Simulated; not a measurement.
## Cost against accuracy in the optics of MgH2O2 (model structure)

Aim: to see which settings the spectrum of MgH2O2 (model structure) depends on, and what each costs. The structure is a model built here, which may or may not match a known phase.

Method: DFT, PBE, plane-wave PAW, default files, scalar-relativistic, independent-particle optical response without local fields.

## (1) Set-up

The cell holds 5 atoms: 1 Mg, 2 O and 2 H. Its edges and angles: a = 3.540 Å, b = 3.540 Å, c = 29.080 Å, α = 90.0°, β = 90.0°, γ = 60.0°. All Ca replaced by Mg in a single layer of CaH2O2. Vacuum lies along c. The height across the vacuum is the one that the program set for its solve, not the one typed.

## (2) Relaxation

The structure was built or cut out here, so it is relaxed before any spectrum is computed.

This step: DFT, PBE, plane-wave PAW, default files, scalar-relativistic, relaxation.

File input.yaml:

```yaml
crystal:
  lattice:
    - [3.53973653, 0.0, 0.0]
    - [1.76986826, 3.06550176, 0.0]
    - [0.0, 0.0, 18.88545421]
  atoms:
    - { symbol: Mg, position: [0.66666667, 0.66666667, 0.52956802] }
    - { symbol: O, position: [0.0, 0.0, 0.47741766] }
    - { symbol: O, position: [0.33333333, 0.33333333, 0.56988978] }
    - { symbol: H, position: [0.0, 0.0, 0.43011022] }
    - { symbol: H, position: [0.33333333, 0.33333333, 0.52221932] }
  periodic: [true, true, false]
kpoints:
  mp_grid: { grid: [9, 9, 1] }
scf:
  occupations: { method: fermi_dirac, width: 0.05 }
hamiltonian:
  xc: pbe
  pseudopotentials: { kind: paw }
output:
  forces: true
  stress: true
relax:
  f_tol: 0.02
  max_steps: 50
  cell: {}
```

Command:

```bash
dft run input.yaml --threads 4 --pin off --max-ram 8192MiB --backend cpu --events-out ev --progress --plain --runs-dir out
```

Numbers of over 12 decimals in the logs are rounded to 6 here.

What it wrote:

```text
[...]
cell:  # Å, volume = 296.5081 Å³
    - [3.431301, 2.7983188518286196e-9, 0]
    - [1.715650, 2.971593, 0]
    - [0, 0, 29.079601]
  atoms:
    - { symbol: Mg, position: [0.666667, 0.666667, 0.350623] }
    - { symbol: O, position: [-1.2893955822312042e-17, -3.3306690717488644e-17, 0.309030] }
    - { symbol: O, position: [0.333333, 0.333333, 0.370589] }
    - { symbol: H, position: [-1.3665678096901188e-17, -3.3306690716035187e-17, 0.275768] }
    - { symbol: H, position: [0.333333, 0.333333, 0.336557] }
[key lines of the parts left out:]
SCF converged after 5 iterations
Free energy (F): -3092.829804 eV
Fermi energy:    -4.103119 eV
P = ½ c Tr σ = -0.0268 N/m
```

Wall time 9.1 s (4 threads of AMD EPYC 7R43, shared host); peak memory 0.63 GiB.

With the open boundary the program solves in a cell lengthened to 29.1 Å along the normal; volumes below are of that cell.

Relaxation path:

```csv
step,energy less that of the first step (eV),largest force component (eV/Å),volume (Å³)
1,0.0000,4.8924,315.54
2,-0.4775,1.3693,306.31
3,-0.5517,0.4343,301.89
4,-0.5626,0.1564,298.55
5,-0.5634,0.0571,298.21
6,-0.5639,0.0067,297.77
7*,-0.5553,0.0051,297.77
8,-0.5565,0.0025,296.51
9*,-0.5557,0.0022,296.51
```

Relaxation steps marked * repeat the geometry before them on a plane-wave basis chosen anew for their cell, so energy and pressure can jump there.

The run keeps the 6 symmetry operations that it works with, so distortions that break them were not tested.

```csv
cell as run,before,after,change
a (Å),3.540,3.431,-3.1 %
b (Å),3.540,3.431,-3.1 %
```

The atoms that moved most (Å, along periodic axes as changes of fractional coordinates times the final cell, across vacuum about the mean position):

```csv
atom,dx,dy,dz,length
Mg1,0.000,0.000,0.195,0.195
H4,0.000,0.000,-0.104,0.104
H5,0.000,0.000,-0.075,0.075
O2,0.000,0.000,-0.030,0.030
O3,0.000,0.000,0.014,0.014
```

The relaxed structure:

```cif
data_structure
_symmetry_space_group_name_H-M 'P 1'
_symmetry_Int_Tables_number 1
_cell_length_a 3.4313
_cell_length_b 3.4313
_cell_length_c 29.0796
_cell_angle_alpha 90.000
_cell_angle_beta 90.000
_cell_angle_gamma 60.000
_cell_volume 296.51
loop_
_atom_site_label
_atom_site_type_symbol
_atom_site_fract_x
_atom_site_fract_y
_atom_site_fract_z
_atom_site_occupancy
Mg1 Mg 0.66667 0.66667 0.35062 1
O2 O 0.00000 0.00000 0.30903 1
O3 O 0.33333 0.33333 0.37059 1
H4 H 0.00000 0.00000 0.27577 1
H5 H 0.33333 0.33333 0.33656 1
```

The relaxation ends with a largest force component of 0.0022 eV/Å.

## (3) Spectrum

With the density converged, the vertical transitions are summed over the zone.

This step: DFT, PBE, plane-wave PAW, default files, scalar-relativistic, independent-particle optical response without local fields.

File input.yaml:

```yaml
crystal:
  lattice:
    - [3.4313005446, 2.8e-09, 0.0]
    - [1.7156502699, 2.9715934411, 0.0]
    - [0.0, 0.0, 29.0796009597]
  atoms:
    - { symbol: Mg, position: [0.6666666667, 0.6666666667, 0.3506230635] }
    - { symbol: O, position: [0.0, 0.0, 0.3090297373] }
    - { symbol: O, position: [0.3333333333, 0.3333333333, 0.370588944] }
    - { symbol: H, position: [0.0, 0.0, 0.2757680286] }
    - { symbol: H, position: [0.3333333333, 0.3333333333, 0.336556962] }
  periodic: [true, true, false]
kpoints:
  mp_grid: { grid: [9, 9, 1] }
scf:
  occupations: { method: fixed }
hamiltonian:
  xc: pbe
  pseudopotentials: { kind: paw }
output:
  optics:
    e_range: [0, 12]
    de: 0.05
    sigma: 0.05
    nscf_kmesh: { grid: [12, 12, 1] }
    bands: { spectra_wanted_up_to: 12 }
```

What it wrote:

```text
[...]
Crystal: 5 atoms, lattice volume = 296.508 Å³
Basis set: ecut = 420 eV, 5773 PW (Γ)
Bands: 17, of which v1, the nominal top of the filled ones, is band 12 counted from 1 (11 counted from 0)
[...]
k-points: 12 of 81 (time reversal used)
[...]
SCF 1 converged in 10 iterations: F = -3092.829887 eV  dr2 = 4.06e-12
[...]
SCF converged after 10 iterations
Free energy (F): -3092.829887 eV
[...]
Fermi energy:    -6.072357 eV
[...]
(head of the table of spectra)
# eps_inf(xx yy zz) = 1.269240 1.269240 1.248130
# eps_inf_bands = all
# eps_inf_summed_bands(xx yy zz) = 1.231857 1.231857 1.215391
# eps_inf_completed(xx yy zz) = 1.269240 1.269240 1.248130
# k_sum = mesh_cells
# eps2_relative_error = 0.0008
# eps_inf_relative_error = 0.0072
# f_sum_n_eff(xx yy zz) = 6.511742 6.511742 8.183475 of n_electrons = 24.000000
# f_sum_n_eff_momentum_only(xx yy zz) = 6.926699 6.926699 8.627945
# n_bands = 41
# n_bands_set_by = photon_energy
# valid_up_to_ev = 16.009734
# evaluated_top_ev = 94.250000
# all_electron_strengths = true
# band_completion = completed
# lanczos_steps = 10
# wanted_up_to_ev = 12.000000
# change_inside_cells = 0.0013 (estimated)
```

Elapsed: 15 s, on 4 threads; peak memory 1.1 GiB; 57 s of CPU time.

Read-outs, printed or worked out from the files:

| Item | Value |
| --- | --- |
| static polarisability along x | 0.6230 Å |
| onset (0.5 % absorbance, or the direct gap if higher) | 3.788 eV |
| strongest absorbance peak | 11.04 eV |
| peak absorbance | 10.06 % |
| least direct gap on the mesh | 3.788 eV |
| bands summed | 41 |
| spectra valid up to | 16.01 eV |
| program's estimate of the k-sum error in Im epsilon | 0.08 % |
| electrons in the f-sum | 6.512 |

The absorbance of the free sheet, E ∥ x or y has structure finer than the step of the table below, so its rows give means over 0.25 eV, whole bins alone (the curve runs from 0 to 12 eV). Peaks (eV: height): 10.650: 6.91, 11.050: 10.0, 11.250: 9.85, 11.850: 9.98.

Table of absorbance of the free sheet, E ∥ x or y by photon energy; means over each step:

photon energy (eV), absorbance of the free sheet, E ∥ x or y (%) and a bar:
```
     3.50        0.0 
     3.75        0.5 ##
     4.00        1.3 #####
     4.25        1.1 ####
     4.50        0.9 ###
     4.75        0.7 ###
     5.00        0.6 ##
     5.25        1.0 ###
     5.50        1.0 ####
     5.75        1.4 #####
     6.00        1.5 #####
     6.25        1.4 #####
     6.50        1.4 #####
     6.75        1.4 #####
     7.00        1.6 ######
     7.25        2.1 ########
     7.50        2.5 #########
     7.75        2.4 #########
     8.00        2.3 ########
     8.25        2.3 ########
     8.50        2.7 ##########
     8.75        3.1 ###########
     9.00        2.9 ##########
     9.25        3.5 #############
     9.50        3.9 ##############
     9.75        3.8 ##############
    10.00        3.8 #############
    10.25        4.5 ################
    10.50        5.2 ##################
    10.75        5.9 #####################
    11.00        8.4 ##############################
    11.25        8.5 ##############################
    11.50        5.8 #####################
    11.75        8.3 #############################
```

## (4) Cutoff, 300 eV

The plane-wave cutoff bounds the basis of the wave functions.

input.yaml, as its differences from that of step 3:

```diff
@@ -19,2 +19,4 @@
   pseudopotentials: { kind: paw }
+basis:
+  ecutwfc: 300
 output:
```

What it wrote:

```text
Warning: basis.ecutwfc = 300 eV is below the records' recommended 420 eV, and the density's cutoff is lower with it unless basis.ecutrho_ratio is high enough to keep the records' density cutoff: compare with a run at a higher cutoff
[...]
Crystal: 5 atoms, lattice volume = 296.508 Å³
Basis set: ecut = 300 eV, 3491 PW (Γ)
Bands: 17, of which v1, the nominal top of the filled ones, is band 12 counted from 1 (11 counted from 0)
[...]
k-points: 12 of 81 (time reversal used)
[...]
SCF 1 converged in 12 iterations: F = -3091.829908 eV  dr2 = 1.83e-13
[...]
SCF converged after 12 iterations
Free energy (F): -3091.829908 eV
[...]
Fermi energy:    -6.089832 eV
[...]
(head of the table of spectra)
# eps_inf(xx yy zz) = 1.270010 1.270010 1.248160
# eps_inf_bands = all
# eps_inf_summed_bands(xx yy zz) = 1.232306 1.232306 1.214955
# eps_inf_completed(xx yy zz) = 1.270010 1.270010 1.248160
# k_sum = mesh_cells
# eps2_relative_error = 0.0008
# eps_inf_relative_error = 0.0069
# f_sum_n_eff(xx yy zz) = 6.459000 6.459000 8.109451 of n_electrons = 24.000000
# f_sum_n_eff_momentum_only(xx yy zz) = 6.931296 6.931296 8.640332
# n_bands = 41
# n_bands_set_by = photon_energy
# valid_up_to_ev = 15.889810
# evaluated_top_ev = 94.100000
# all_electron_strengths = true
# band_completion = completed
# lanczos_steps = 9
# wanted_up_to_ev = 12.000000
# change_inside_cells = 0.0014 (estimated)
```

Wall time 11 s (4 threads); peak memory 0.98 GiB; 41 s of CPU time.

Read-outs, printed or worked out from the files:

```
static polarisability along x                         : 0.6248 Å
onset (0.5 % absorbance, or the direct gap if higher) : 3.772 eV
strongest absorbance peak                             : 11.80 eV
peak absorbance                                       : 9.958 %
least direct gap on the mesh                          : 3.772 eV
spectra valid up to                                   : 15.89 eV
electrons in the f-sum                                : 6.459
```

The absorbance of the free sheet has structure finer than the step of the table below, so its rows give means over 0.5 eV, whole bins alone (the curve runs from 0 to 12 eV). Peaks (eV: height): base run 10.65: 6.91, 11.05: 10.0, 11.25: 9.85, 11.85: 9.98; cutoff, 300 eV 11.20: 9.65, 11.80: 9.96.

The runs together. The absorbance of the free sheet by photon energy; means over each step:

```csv
photon energy (eV),base run (%),"cutoff, 300 eV (%)"
3.0,0,0
3.5,0.0122,0.0239
4.0,1.20,1.23
4.5,0.887,0.880
5.0,0.686,0.771
5.5,1.12,1.11
6.0,1.52,1.50
6.5,1.42,1.40
7.0,1.68,1.74
7.5,2.43,2.44
8.0,2.32,2.27
8.5,2.74,2.78
9.0,3.00,3.04
9.5,3.86,3.81
10.0,3.93,3.92
10.5,5.35,5.29
11.0,7.86,7.86
11.5,6.62,6.84
```

The static polarisability goes from 0.623 to 0.625 Å, the least direct gap goes from 3.79 to 3.77 eV and the onset goes from 3.79 to 3.77 eV, in 73 % of the base run's time.

## (5) Functional PBEsol

Another local or semilocal functional on the same cell shows how much of the result is the choice of functional.

This step: DFT, PBEsol, plane-wave PAW, default files, scalar-relativistic, independent-particle optical response without local fields.

input.yaml, as its differences from that of step 4:

```diff
@@ -17,6 +17,4 @@
 hamiltonian:
-  xc: pbe
+  xc: pbesol
   pseudopotentials: { kind: paw }
-basis:
-  ecutwfc: 300
 output:
```

What it wrote:

```text
[...]
Crystal: 5 atoms, lattice volume = 296.508 Å³
Basis set: ecut = 420 eV, 5773 PW (Γ)
Bands: 17, of which v1, the nominal top of the filled ones, is band 12 counted from 1 (11 counted from 0)
[...]
k-points: 12 of 81 (time reversal used)
[...]
SCF 1 converged in 11 iterations: F = -3067.461588 eV  dr2 = 3.22e-13
[...]
SCF converged after 11 iterations
Free energy (F): -3067.461588 eV
[...]
Fermi energy:    -6.117987 eV
[...]
(head of the table of spectra)
# eps_inf(xx yy zz) = 1.275505 1.275505 1.249447
# eps_inf_bands = all
# eps_inf_summed_bands(xx yy zz) = 1.237695 1.237695 1.215661
# eps_inf_completed(xx yy zz) = 1.275505 1.275505 1.249447
# k_sum = mesh_cells
# eps2_relative_error = 0.0008
# eps_inf_relative_error = 0.0072
# f_sum_n_eff(xx yy zz) = 6.525500 6.525500 8.126884 of n_electrons = 24.000000
# f_sum_n_eff_momentum_only(xx yy zz) = 6.966173 6.966173 8.590660
# n_bands = 40
# n_bands_set_by = photon_energy
# valid_up_to_ev = 15.763154
# evaluated_top_ev = 93.550000
# all_electron_strengths = true
# band_completion = completed
# lanczos_steps = 10
# wanted_up_to_ev = 12.000000
# change_inside_cells = 0.0013 (estimated)
```

It took 15 s on 4 threads; peak memory 1.2 GiB.

This step gave:

| Quantity | Value |
| --- | --- |
| static polarisability along x | 0.6375 Å |
| onset (0.5 % absorbance, or the direct gap if higher) | 3.822 eV |
| strongest absorbance peak | 10.99 eV |
| peak absorbance | 11.49 % |
| least direct gap on the mesh | 3.822 eV |
| bands summed | 40 |
| spectra valid up to | 15.76 eV |
| electrons in the f-sum | 6.526 |

The absorbance of the free sheet has structure finer than the step of the table below, so its rows give means over 0.25 eV, whole bins alone (the curve runs from 0 to 12 eV). Peaks (eV: height): base run 10.650: 6.91, 11.050: 10.0, 11.250: 9.85, 11.850: 9.98; functional PBEsol 10.700: 7.46, 11.000: 11.4, 11.200: 10.0, 11.800: 9.83.

The runs together. The absorbance of the free sheet by photon energy; means over each step:

```csv
photon energy (eV),base run (%),functional PBEsol (%)
3.50,0,0
3.75,0.528,0.361
4.00,1.32,1.43
4.25,1.08,1.20
4.50,0.882,0.982
4.75,0.729,0.814
5.00,0.632,0.698
5.25,0.967,1.03
5.50,1.04,1.06
5.75,1.42,1.39
6.00,1.52,1.64
6.25,1.43,1.55
6.50,1.42,1.52
6.75,1.42,1.51
7.00,1.62,1.66
7.25,2.15,2.15
7.50,2.51,2.57
7.75,2.42,2.53
8.00,2.30,2.40
8.25,2.31,2.43
8.50,2.74,2.90
8.75,3.06,3.30
9.00,2.88,3.05
9.25,3.55,3.64
9.50,3.90,3.97
9.75,3.83,3.93
10.00,3.80,3.89
10.25,4.46,4.59
10.50,5.17,5.52
10.75,5.92,6.61
11.00,8.36,9.30
11.25,8.46,8.11
11.50,5.80,5.38
11.75,8.32,8.38
```

The static polarisability goes from 0.623 to 0.638 Å, the least direct gap goes from 3.79 to 3.82 eV and the onset goes from 3.79 to 3.82 eV, at about the same cost.

## (6) One more variant

In this try the input is made faulty on purpose, to show what that does.

This step: DFT, PBE, plane-wave PAW, default files, scalar-relativistic, independent-particle optical response without local fields.

input.yaml, as its differences from that of step 5:

```diff
@@ -16,4 +16,5 @@
   occupations: { method: fixed }
+  max_iter: 60
 hamiltonian:
-  xc: pbesol
+  xc: pbe
   pseudopotentials: { kind: paw }
@@ -22,3 +23,3 @@
     e_range: [0, 12]
-    de: 0.05
+    de: 1.0
     sigma: 0.05
```

What it wrote:

```text
[...]
Crystal: 5 atoms, lattice volume = 296.508 Å³
Basis set: ecut = 420 eV, 5773 PW (Γ)
Bands: 17, of which v1, the nominal top of the filled ones, is band 12 counted from 1 (11 counted from 0)
Symmetry: 6 space group operations
[...]
k-points: 12 of 81 (time reversal used)
[...]
SCF iter   1: F=—  HF=-3092.830008 eV  |F-HF|=—  |Δ(HF+E_count)|=         —  Δρ=1.30e-3  dr2=8.56e-3  ethr=1.77e-3  ⟨swp⟩=5.4  Hψ=1004  notcnv=0  defer=33
[...]
SCF iter  10: F=-3092.829887 eV  HF=-3092.829887 eV  |F-HF|=4.55e-12  |Δ(HF+E_count)|=  4.96e-10  Δρ=4.05e-8  dr2=4.06e-12  ethr=1.00e-12  ⟨swp⟩=17.8  Hψ=1282  notcnv=0
SCF 1 converged in 10 iterations: F = -3092.829887 eV  dr2 = 4.06e-12
[...]
NSCF: frozen V_eff on 19 k-points
[...]
output.optics: what the bands over the 41 summed would add to eps1, eps2 and the energy-loss function is held between a lower and an upper bound (10 Lanczos steps). eps1, eps2 and their loss function (loss_summed_bands) are given on every row as the summed bands alone make them. Along an axis, on a row where the two bounds hold the loss function to about 1 % of the greater of itself and 0.5 % of |1/eps|, its cell (loss_completed) is given, with the completed eps1 and eps2 that it is formed of (a cell that is left empty reads nan in the table and null in the record). The two bounds hold it so along every axis on all 13 rows up to 12.000 eV. [rest of the remark cut]
SCF converged after 10 iterations
Free energy (F): -3092.829887 eV
[...]
Internal energy: -3092.829887 eV  (E = F + TS)
E sigma→0 (E₀):  -3092.829887 eV
Fermi energy:    -6.072357 eV
[...]
--- Band table (eV; the first three rows and the last of 12) ---
  k-point 0: bands = [... 8 lower, -7.2439, -7.2439, -6.0724, -6.0724, -2.2848 (-2.2848°), -0.8568, -0.3792, 0.3569, ... 1 higher]
  k-point 1: bands = [... 8 lower, -7.3128, -7.3071, -6.3081, -6.0737, -1.9893 (-1.9893°), -0.6102, -0.1343, 0.5528, ... 1 higher]
  k-point 2: bands = [... 8 lower, -7.5683, -7.4551, -6.6962, -6.0863, -1.2782 (-1.2782°), 0.0723, 0.5692, 1.1424, ... 1 higher]
  k-point 11: bands = [... 8 lower, -8.8411, -7.4550, -6.7854, -6.6756, 2.3591, 3.2350 (3.2350°), 3.3317 (3.3317°), 4.1066, ... 1 higher]
  ° read free of the cell's end (the report's vacuum.weakly_bound_levels)
```

Elapsed: 15 s, on 4 threads; peak memory 1.2 GiB; 56 s of CPU time.

The run finished. A setting was moved off its sound value on purpose, so it serves as a test and not as the result.

The fault put into the input: rows far coarser than the lines (output.optics.de = 1.0).

The base run's input doesn't have this fault.

## (7) Settings drawn wide

A setting or two is moved away from the usual value to see whether the spectrum cares.

input.yaml, as its differences from that of step 6:

```diff
@@ -16,6 +16,5 @@
   occupations: { method: fixed }
-  max_iter: 60
 hamiltonian:
   xc: pbe
-  pseudopotentials: { kind: paw }
+  pseudopotentials: { kind: paw, source: jth }
 output:
@@ -23,3 +22,3 @@
     e_range: [0, 12]
-    de: 1.0
+    de: 0.05
     sigma: 0.05
```

What it wrote:

```text
[...]
Crystal: 5 atoms, lattice volume = 296.508 Å³
Basis set: ecut = 1380 eV, 34569 PW (Γ)
Bands: 17, of which v1, the nominal top of the filled ones, is band 12 counted from 1 (11 counted from 0)
[...]
k-points: 12 of 81 (time reversal used)
[...]
SCF 1 converged in 13 iterations: F = -3092.819280 eV  dr2 = 7.42e-12
[...]
SCF converged after 13 iterations
Free energy (F): -3092.819280 eV
[...]
Fermi energy:    -6.085549 eV
[...]
(head of the table of spectra)
# eps_inf(xx yy zz) = 1.269596 1.269596 1.249138
# eps_inf_bands = all
# eps_inf_summed_bands(xx yy zz) = 1.231545 1.231545 1.215610
# eps_inf_completed(xx yy zz) = 1.269596 1.269596 1.249138
# k_sum = mesh_cells
# eps2_relative_error = 0.0008
# eps_inf_relative_error = 0.0073
# f_sum_n_eff(xx yy zz) = 6.466518 6.466518 8.134349 of n_electrons = 24.000000
# f_sum_n_eff_momentum_only(xx yy zz) = 7.433553 7.433553 9.381608
# n_bands = 40
# n_bands_set_by = photon_energy
# valid_up_to_ev = 15.828870
# evaluated_top_ev = 93.900000
# all_electron_strengths = true
# band_completion = completed
# lanczos_steps = 18
# wanted_up_to_ev = 12.000000
# change_inside_cells = 0.0014 (estimated)
```

The job ended after 83 s (4 threads; peak memory 2.1 GiB; 5.2 min of CPU time).

Numbers from this step:

| Quantity | Value |
| --- | --- |
| static polarisability along x | 0.6239 Å |
| onset (0.5 % absorbance, or the direct gap if higher) | 3.780 eV |
| strongest absorbance peak | 11.24 eV |
| peak absorbance | 10.39 % |
| least direct gap on the mesh | 3.780 eV |
| spectra valid up to | 15.83 eV |
| electrons in the f-sum | 6.467 |

(Part 1 of 2 ends here.)

[Logs are printed without paths, hosts, clocks, repeated set-up lines and the standing remarks that a program may print on its own settings, such as how far it seeks lower states.]

[Hosts, paths, dates, database ids (printed as entryN), source tags and the programs' standing remarks are cut or masked in the printed files.]
